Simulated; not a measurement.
## InP (F-43m): top mode with the field, highest of q along x, y and z against volume, fitted and tested on a withheld row

The database entry behind the starting cell differs from later determinations by our own check (0.1 to 0.3 % short, probably kX units), so it need not match the best structure at ambient conditions.

System: InP (F-43m), 1 P and 1 In in the cell. From the study “Phonons of InP (F-43m) against volume”.

Method: DFT r2SCAN, scalar-relativistic, plane waves, PAW; PAW set soft_1. Settings shared by all rows: cutoff 500 eV. With the field response the log warns that the k mesh is coarse for the force constants too, so the frequencies are to be taken as unconverged. These are harmonic frequencies at zero temperature: anharmonic shifts, linewidths and thermal expansion are left out. The PAW files were made for PBE; the program adapts parts of them to the functional of the run, but their partial waves stay those of PBE, an approximation that was not tested in this session. Only the zone centre was solved, so an instability at another wavevector cannot show here.

Each row is one cell with its response, relaxed at fixed volume as far as symmetry leaves anything free; energies are extrapolated to zero smearing, and E0 is that at rest; shape and atoms are relaxed in each cell where symmetry leaves them free.

Results; the value marked ? is withheld:

```tsv
volume (Å³/atom)	top mode with the field, highest of q along x, y and z (cm⁻¹)
23.191	379.21
23.707	370.43
24.222	361.96
24.738	353.77
25.253	345.83
25.511	341.95
25.768	338.11
26.284	?
26.799	323.24
27.314	316.02
```

In doubt: the program warns that the response may not be converged on this k-mesh (in some of the runs), which bears on the force constants and all frequencies.

What top mode with the field, highest of q along x, y and z should the row at volume = 26.284 Å³/atom hold? Fit a suitable law to the other rows.

**Law.** A mode with a constant Grüneisen parameter γ obeys ln ω = const − γ ln V, a straight line in u = ln(V/25.511). In symbols, ln ω = c0 + c1 u, with top mode with the field, highest of q along x, y and z in cm⁻¹.

**Fit.** Least squares on 9 rows: the means are -0.0148774 for u and 5.85012 for ln ω; the sums about the means are Sxx = 0.0234056 and Sxy = -0.0260371. So c1 = Sxy/Sxx = -1.1124 and c0 = 5.85012 − c1 × (-0.0148774) = 5.83357.

```tsv
volume (Å³/atom)	u	ln ω	computed	fit	computed − fit
23.191	-0.095345	5.9381	379.21	379.795	-0.585
23.707	-0.073339	5.9147	370.43	370.611	-0.181
24.222	-0.051848	5.8915	361.96	361.856	0.104
24.738	-0.030769	5.8686	353.77	353.470	0.300
25.253	-0.010165	5.8459	345.83	345.460	0.370
25.511	0	5.8347	341.95	341.576	0.374
25.768	0.010024	5.8234	338.11	337.788	0.322
26.799	0.049255	5.7784	323.24	323.364	-0.124
27.314	0.06829	5.7558	316.02	316.589	-0.569
```

The slope gives γ = −c1 = 1.11: the frequency falls as the cell expands.

**Prediction.** At volume = 26.284 Å³/atom, u = 0.029851, the fit gives ln ω = 5.8004, so the law predicts 330.420 cm⁻¹. The computed value is 330.59 cm⁻¹, 0.170 above the prediction (0.1 % of it). The row lies between fitted rows, so this is an interpolation.

Measured cost of this study's runs, whether or not they are used above (r2SCAN, InP, 2 atoms, cutoff 500 eV), all on 4 threads of Intel Xeon 6975P-C (Granite Rapids), shared host:

| run | k-mesh | runs | wall time |
| --- | --- | --- | --- |
| cell relaxation | 8×8×8 | 1 | 6.4 s |
| cell relaxation | 12×12×12 | 1 | 4.2 s |
| DFPT phonons | 12×12×12 | 10 | 58 to 71 s each |
| SCF | 12×12×12 | 9 | 1.6 to 2.2 s each |

[Logs are printed without paths, hosts, clocks, repeated set-up lines and the standing remarks that a program may print on its own settings, such as how far it seeks lower states.]

[Hosts, paths, dates, database ids (printed as entryN), source tags and the programs' standing remarks are cut or masked in the printed files.]
